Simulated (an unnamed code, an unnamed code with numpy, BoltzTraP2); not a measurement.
## TlBr: electron mobility against temperature, fitted and tested on a withheld row

System: TlBr, 1 Tl and 1 Br in the cell, space group Fm-3m. Cell as run: a = 4.541, b = 4.541, c = 4.541 Å, angles 60.0, 60.0, 60.0°, 2 atoms. From the study “TlBr: polar coupling, polarons and model mobilities”.

Method: DFT LDA, scalar-relativistic, plane waves, PAW (unnamed code). Settings shared by all rows: cutoff 420 eV. The continuum model cannot tell whether a carrier traps itself on a few atoms, as holes do in many halides and oxides. These are closed-form models on parabolic, isotropic bands, good for trends. They leave out intervalley, optical deformation and piezoelectric scattering, so where polar coupling is weak the mobilities can be several times too high, for holes up to ten times. Semilocal functionals usually give gaps that are too small, and light masses that are too light along with them. Spin–orbit coupling is left out, which can shift and split bands of the heavier elements.

Polar modes alone.

The table, with one value held back:

```tsv
temperature (K)	electron mobility (cm²/Vs)
100	182.0
150	122.0
200	?
300	78.0
400	67.3
500	60.5
700	51.8
```

**Question.** Fit the rows given and predict the electron mobility at temperature = 200 K.

**Law.** Phonon-limited mobilities often follow a power of the temperature over a limited range, a straight line of ln μ against ln T. Only rows from 200 K up are used. In symbols, ln μ = c0 + c1 ln T, with electron mobility in cm²/Vs.

**Fit.** Least squares on 4 rows: the means are 6.11525 for ln T and 4.15397 for ln μ; the sums about the means are Sxx = 0.384441 and Sxy = -0.185385. So c1 = Sxy/Sxx = -0.48222 and c0 = 4.15397 − c1 × 6.11525 = 7.1029.

```tsv
temperature (K)	ln T	ln μ	computed	fit	computed − fit
300	5.7038	4.3567	78.0	77.67	0.33
400	5.9915	4.2092	67.3	67.60	-0.30
500	6.2146	4.1026	60.5	60.71	-0.21
700	6.5511	3.9474	51.8	51.62	0.18
```

The exponent is c1 = -0.482, so μ goes as T^-0.48 over this range.

**Prediction.** At temperature = 200 K, ln T = 5.2983, the fit gives ln μ = 4.5480, so the law predicts 94.44 cm²/Vs. The computed value is 99.0 cm²/Vs, 4.56 above the prediction (4.8 % of it). The row lies beyond the fitted rows, so this is an extrapolation.

So the prediction fails: the law follows the fitted rows but not this one.

Measured cost of this study's runs, whether or not they are used above (LDA, TlBr, 2 atoms), all on 2 threads of Intel Xeon Platinum 8488C (Sapphire Rapids), shared host:

| program | run | k-mesh | cutoff | dense mesh | runs | wall time |
| --- | --- | --- | --- | --- | --- | --- |
| unnamed code | SCF | 6×6×6 | 420 eV | – | 1 | 0.5 s |
| unnamed code | cell relaxation | 8×8×8 | 420 eV | – | 4 | 1.3 to 44 s each |
| unnamed code | SCF | 8×8×8 | 420 eV | – | 2 | 0.67 to 1.3 s each |
| unnamed code | SCF, dense-mesh levels and bands, from a saved state | 8×8×8 | 420 eV | 18×18×18 | 1 | 3.1 s |
| unnamed code | SCF and states at listed k-points, from a saved state | 8×8×8 | 420 eV | – | 1 | 1.9 s |
| BoltzTraP2 | BoltzTraP2 interpolation and integration | – | – | 18×18×18 | 1 | 4.4 s |
| unnamed code | SCF and states at listed k-points | 6×6×6 | 420 eV | – | 6 | 0.68 to 1.1 s each |
| unnamed code | DFPT phonons | 8×8×8 | 420 eV | – | 1 | 17 s |

[Launcher and loader lines and one remark on files are left out of these logs.]

[Logs are printed without paths, hosts, clocks, repeated set-up lines and the standing remarks that a program may print on its own settings, such as how far it seeks lower states.]

[Hosts, paths, dates, database ids (printed as entryN), source tags and the programs' standing remarks are cut or masked in the printed files.]
